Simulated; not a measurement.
**The energy per atom of Sb (A7 rhombohedral)**

Wanted: Sb (A7 rhombohedral) at rest, in the settings of the defect cells.

Main program and level: unnamed code; plane-wave PAW DFT, PBE; relaxation of a reference phase for chemical potentials; PAW set soft_1.

## 1. The structure

The structure is trigonal, space group R-3m (No. 166). Conventional cell: a = 4.308 Å, b = 4.308 Å, c = 11.274 Å, α = 90.00°, β = 90.00°, γ = 120.00°. Sb has 3 Sb at 2.90 Å nearest.

## 2. Reference phase

Lattice and positions are set free, within the symmetry that the program keeps.

Input file pbe/input.yaml:

```yaml
crystal:
  lattice:
    - [2.1541001551, 1.2436703044, 3.7580141548]
    - [-2.1541001551, 1.2436703044, 3.7580141548]
    - [0.0, -2.4873406088, 3.7580141548]
  atoms:
    - { symbol: Sb, position: [0.767, 0.767, 0.767] }
    - { symbol: Sb, position: [0.233, 0.233, 0.233] }
basis:
  ecutwfc: 420
  xc_grid: 2
hamiltonian:
  xc: pbe
  pseudopotentials: { kind: paw, paw: { folder: soft_1 } }
kpoints:
  mp_grid: { grid: [11, 11, 11] }
scf:
  occupations: { method: fermi_dirac, width: 0.05 }
  max_iter: 150
output:
  forces: true
  stress: true
relax:
  f_tol: 0.01
  max_steps: 60
  cell: {}
checkpoint:
  write: "../pbe.run"
  compress: false
  write_wavefunctions: false
  write_every: 100000
```

Started as:

```sh
dft run input.yaml --threads 2 --pin off --max-ram 7536MiB --backend cpu --events-out ev --progress --plain --runs-dir out
```

Numbers of over 12 decimals in the logs are rounded to 6 here.

The log of the run:

```text
[... repeated set-up lines and file paths are left out, and long positions are rounded to six places ...]
Engine: dft, aarch64-unknown-linux-gnu
Pseudopotentials: kind: paw
Pseudopotential: Sb, paw, valence charge 15, recommended cutoff 420 eV (normal), soft_1/Sb.paw
Functional definition: PBE
  parameter kappa = 0.804
  parameter beta = 0.066725
  exchange = pbe_x(kappa = kappa, mu = beta*pi^2/3)
  correlation = pbe_c(beta = beta)
Crystal: 2 atoms, lattice volume = 60.406 Å³
Basis set: ecut = 420 eV, 1195 PW (Γ), exchange–correlation on 64×64×64 points (8 copies of the dense FFT grid, shifted against one another)
Bands: 19, of which v1, the nominal top of the filled ones, is band 15 counted from 1 (14 counted from 0)
Symmetry: 12 space group operations
Space group: R-3m (ITA 166), of the structure as read, at distance tolerance 3.9e-5 Å
k-points: 146 of 1331
Non-local potential: Sb, projectors of the file, l = 0: 2, l = 1: 2, l = 2: 2, l = 3: 1
PAW form: soft (Blöchl's): semilocal exchange-correlation on the pseudo side does not see the compensation charge
PAW one-centre angular grid: Sb, 590 points (default); XC on 64 Gauss nodes
Initial density: superposition of atomic densities (chi_scale 0.1, normalization cell)
Initial wavefunctions: pseudopotential atomic-orbital guess
Functional: x = pbe(κ = 0.804, μ = 0.219515), c = pbe(β = 0.066725)
SCF iter   1: F=—  HF=-12969.117367 eV  |F-HF|=—  |Δ(HF+E_count)|=         —  Δρ=1.53e-2  dr2=1.04e-1  ethr=3.10e-3  ⟨swp⟩=6.2  Hψ=14975  notcnv=0
preconditioner: auto → none  [insulator: Δε(μ)=0.167 eV  Ē_g=8.686 eV  σ=0.050 eV  W_gap=0.67  n_scr=14 (ndim 8)  ℏωp=15.1 eV  f_vac=0.000  D(μ)=0.12/eV (n_scr^D=0)  ε∞_Penn≈4.0]
SCF iter   2: F=—  HF=-12969.120933 eV  |F-HF|=—  |Δ(HF+E_count)|=   3.57e-3  Δρ=7.63e-3  dr2=2.52e-2  ethr=3.46e-4  ⟨swp⟩=2.0  Hψ=4342  notcnv=0
SCF iter   3: F=—  HF=-12969.123770 eV  |F-HF|=—  |Δ(HF+E_count)|=   2.84e-3  Δρ=7.86e-4  dr2=4.79e-4  ethr=8.41e-5  ⟨swp⟩=3.0  Hψ=4063  notcnv=0
SCF iter   4: F=—  HF=-12969.123618 eV  |F-HF|=—  |Δ(HF+E_count)|=   1.53e-4  Δρ=3.25e-4  dr2=2.92e-5  ethr=1.60e-6  ⟨swp⟩=2.0  Hψ=4965  notcnv=0
SCF iter   5: F=—  HF=-12969.123616 eV  |F-HF|=—  |Δ(HF+E_count)|=   2.07e-6  Δρ=8.68e-5  dr2=3.57e-6  ethr=9.73e-8  ⟨swp⟩=2.0  Hψ=4969  notcnv=0
SCF iter   6: F=—  HF=-12969.123613 eV  |F-HF|=—  |Δ(HF+E_count)|=   2.40e-6  Δρ=2.39e-5  dr2=3.31e-7  ethr=1.19e-8  ⟨swp⟩=2.0  Hψ=4960  notcnv=0
SCF iter   7: F=-12969.123613 eV  HF=-12969.123613 eV  |F-HF|=1.72e-9  |Δ(HF+E_count)|=   1.45e-7  Δρ=2.89e-6  dr2=3.37e-9  ethr=3.33e-10  ⟨swp⟩=5.0  Hψ=10665  notcnv=0
SCF 1 converged in 7 iterations: F = -12969.123613 eV  dr2 = 3.37e-9
  greatest PAW one-centre occupation: 0.996 electrons in one spin orbital (limit 2), on the Sb atom at site 1 (counted from 0), in its partial waves of l = 2
relax step   1: F+E_penalty+E_count = -12969.12361305 eV  Δ(F+E_penalty+E_count) = +0.000e0 eV  max|allowed force component| = 2.569e-1 eV/Å  Δτ_max = 0.0000 Å  P = +2.886 GPa  Ω = 60.406 Å³  (7 SCF iters, dr2 threshold 1.00e-7 eV, accepted)
[... the SCF cycles and remarks between the steps are left out from here to the last step ...]
relax step   2: F+E_penalty+E_count = -12969.13037242 eV  Δ(F+E_penalty+E_count) = -6.759e-3 eV  max|allowed force component| = 3.269e-1 eV/Å  Δτ_max = 0.0238 Å  P = -1.892 GPa  Ω = 65.425 Å³  energy of the carried Pulay correction = -4.957e-4 eV  (6 SCF iters, dr2 threshold 2.00e-7 eV, accepted)
relax step   3: F+E_penalty+E_count = -12969.14980610 eV  Δ(F+E_penalty+E_count) = -1.943e-2 eV  max|allowed force component| = 4.818e-2 eV/Å  Δτ_max = 0.0174 Å  P = -0.126 GPa  Ω = 63.483 Å³  energy of the carried Pulay correction = -3.087e-4 eV  (6 SCF iters, dr2 threshold 2.00e-7 eV, accepted)
relax step   4: F+E_penalty+E_count = -12969.15034616 eV  Δ(F+E_penalty+E_count) = -5.401e-4 eV  max|allowed force component| = 1.971e-2 eV/Å  Δτ_max = 0.0031 Å  P = +0.088 GPa  Ω = 63.356 Å³  energy of the carried Pulay correction = -2.963e-4 eV  (6 SCF iters, dr2 threshold 1.45e-7 eV, accepted)
relax step   5: F+E_penalty+E_count = -12969.15066075 eV  Δ(F+E_penalty+E_count) = -3.146e-4 eV  max|allowed force component| = 2.154e-3 eV/Å  Δτ_max = 0.0064 Å  P = +0.010 GPa  Ω = 63.712 Å³  energy of the carried Pulay correction = -3.310e-4 eV  (6 SCF iters, dr2 threshold 7.08e-8 eV, accepted)
Initial wavefunctions: pseudopotential atomic-orbital guess (no wavefunctions were taken with the density)
iter 1 solved again at ethr=7.66e-8 eV; its pass at ethr=3.10e-3 eV (dr2=2.30e-5 eV) is discarded
SCF iter   1: F=—  HF=-12969.150993 eV  |F-HF|=—  |Δ(HF+E_count)|=         —  Δρ=6.13e-5  dr2=7.08e-7  ethr=7.66e-8  ⟨swp⟩=4.0  Hψ=24220  notcnv=0
SCF iter   2: F=—  HF=-12969.150997 eV  |F-HF|=—  |Δ(HF+E_count)|=   3.85e-6  Δρ=2.45e-5  dr2=7.89e-8  ethr=2.36e-9  ⟨swp⟩=2.0  Hψ=4962  notcnv=0
SCF iter   3: F=—  HF=-12969.150998 eV  |F-HF|=—  |Δ(HF+E_count)|=   1.25e-6  Δρ=7.97e-6  dr2=1.22e-8  ethr=2.63e-10  ⟨swp⟩=3.0  Hψ=5032  notcnv=0
SCF iter   4: F=—  HF=-12969.150998 eV  |F-HF|=—  |Δ(HF+E_count)|=   1.18e-7  Δρ=1.28e-6  dr2=2.92e-10  ethr=4.05e-11  ⟨swp⟩=2.8  Hψ=4938  notcnv=0
SCF iter   5: F=—  HF=-12969.150998 eV  |F-HF|=—  |Δ(HF+E_count)|=   3.22e-9  Δρ=3.20e-7  dr2=2.58e-11  ethr=1.00e-12  ⟨swp⟩=2.0  Hψ=4542  notcnv=0
SCF iter   6: F=-12969.150998 eV  HF=-12969.150998 eV  |F-HF|=1.82e-12  |Δ(HF+E_count)|=  8.91e-11  Δρ=1.89e-8  dr2=9.16e-14  ethr=1.00e-12  ⟨swp⟩=6.0  Hψ=11218  notcnv=0
SCF 6 converged in 6 iterations: F = -12969.150998 eV  dr2 = 9.16e-14
relax step   6: F+E_penalty+E_count = -12969.15099809 eV  Δ(F+E_penalty+E_count) = -3.373e-4 eV  max|allowed force component| = 1.981e-3 eV/Å  Δτ_max = 0.0000 Å  P = +0.011 GPa  Ω = 63.712 Å³  stress off target by 3.15e-2 GPa  SCF on the basis re-selected at this cell (its energy is not comparable with the rows above)  (6 SCF iters)
basis re-selected at this cell: Δ(F+E_penalty+E_count) = -3.373e-4 eV, ΔP = +0.000 GPa vs the last step (what re-selecting the basis moved, of the pressure what is left beyond the Pulay correction that the steps carried, after the strain that the cell walked [...]
SCF converged after 6 iterations
Free energy (F): -12969.150998 eV
Harris-Foulkes:  -12969.150998 eV  (|F-HF|=1.82e-12)
Internal energy: -12969.149992 eV  (E = F + TS)
E sigma→0 (E₀):  -12969.150495 eV
Entropy (-TS):   -0.001006 eV (-0.503 meV/atom)
Fermi energy:    9.533953 eV
--- Per-component energies (eV) ---
  E_band       = -352.961365
  E_kinetic    = 323.890689
  E_local      = -3251.532801  (includes V_loc(G=0)·N_el)
  E_nonlocal   = 778.929062
  E_hartree    = 1344.665683
  E_xc         = -197.176267
  E_vxc        = -180.776511  (∫ρ·V_xc dr)
  E_paw        = -9086.510872  (= ΣΔE_a)
  E_vpaw       = -712.803454  (= ΣTr[D̂ρ^β])
  E_aug_tail   = 0.000275  (compensation charges beyond the density's cutoff)
  E_ewald      = -2881.415759
  E_smearing   = -0.001006  (= −TS)
  E_closure    = -0.000000  (closes the sum)
  Σ components = -12969.150998   (vs F -12969.150998, Δ=0.00e0)
--- Forces (eV/Å), atoms counted from 1 ---
  atom   1  Sb    -0.00000000     0.00000000    -0.00198066
  atom   2  Sb     0.00000000    -0.00000000     0.00198066
  max |Σ_I F_I| component: 9.25e-18 eV/Å
--- Stress (GPa, compression-positive) ---
        0.000258      -0.000000      -0.000000
       -0.000000       0.000258       0.000000
       -0.000000       0.000000       0.031539
  P = ⅓ Tr σ = 0.0107 GPa (0.107 kbar)
--- Relaxed structure (5 steps of the walk, 5 accepted, 1 SCFs on fresh bases) ---
  F+E_penalty+E_count = -12969.15099809 eV   max|allowed force component| = 1.981e-3 eV/Å   (the final SCF, on the basis selected at the relaxed cell)
  cell:  # Å, volume = 63.7119 Å³
    - [2.188079, 1.263288, 3.841525]
    - [-2.188079, 1.263288, 3.841525]
    - [0, -2.526576, 3.841525]
  atoms:
    - { symbol: Sb, position: [0.767275, 0.767275, 0.767275] }
    - { symbol: Sb, position: [0.232725, 0.232725, 0.232725] }
```

It took 29 s on 2 threads of Arm Neoverse V2, shared host; peak memory 0.41 GiB; 46 s of CPU time.

The steps of the relaxation:

```
step  energy less that of the first step (eV)  largest force component (eV/Å)  pressure (GPa)  volume (Å³)
   1                                   0.0000                          0.2569            2.89        60.41
   2                                  -0.0068                          0.3269           -1.89        65.42
   3                                  -0.0262                          0.0482           -0.13        63.48
   4                                  -0.0267                          0.0197            0.09        63.36
   5                                  -0.0270                          0.0022            0.01        63.71
  6*                                  -0.0274                          0.0020            0.01        63.71
```

Relaxation steps marked * repeat the geometry before them on a plane-wave basis chosen anew for their cell, so energy and pressure can jump there.

Forces are held to the 12 operations that the run works with; a distortion that breaks them can't arise in this run.

```
conventional cell, symmetrised  before   after  change
                         a (Å)   4.308   4.376  +1.6 %
                         b (Å)   4.308   4.376  +1.6 %
                         c (Å)  11.274  11.525  +2.2 %
              volume (Å³/atom)   30.20   31.86  +5.5 %
```

The relaxed structure:

```xyz
2
Lattice="2.1881 1.2633 3.8415 -2.1881 1.2633 3.8415 0.0000 -2.5266 3.8415" Properties=species:S:1:pos:R:3 pbc="T T T"
Sb    0.0000    0.0000    8.8425
Sb    0.0000    0.0000    2.6821
```

Numbers from this step:

```yaml
energy_per_atom_on_the_program_s_zero: -6484.5752 eV
```

The relaxation ends with a largest force component of 0.0020 eV/Å and a pressure of 0.01 GPa.

## 3. Outcome

```json
{
  "volume per atom, start and end": "30.20 and 31.86 Å³",
  "cell vectors at the end, lengths": "4.598, 4.598, 4.598 Å"
}
```

**Reading.** The cell grew by 5.5 % in volume. The energy per atom is on the program's own zero and has a meaning only in differences between runs alike.

[Logs are printed without paths, hosts, clocks, repeated set-up lines and the standing remarks that a program may print on its own settings, such as how far it seeks lower states.]

[Elemental Th, Pa, Ac and Ra were run at their measured lattice, without relaxation.]

[Hosts, paths, dates, database ids (printed as entryN), source tags and the programs' standing remarks are cut or masked in the printed files.]
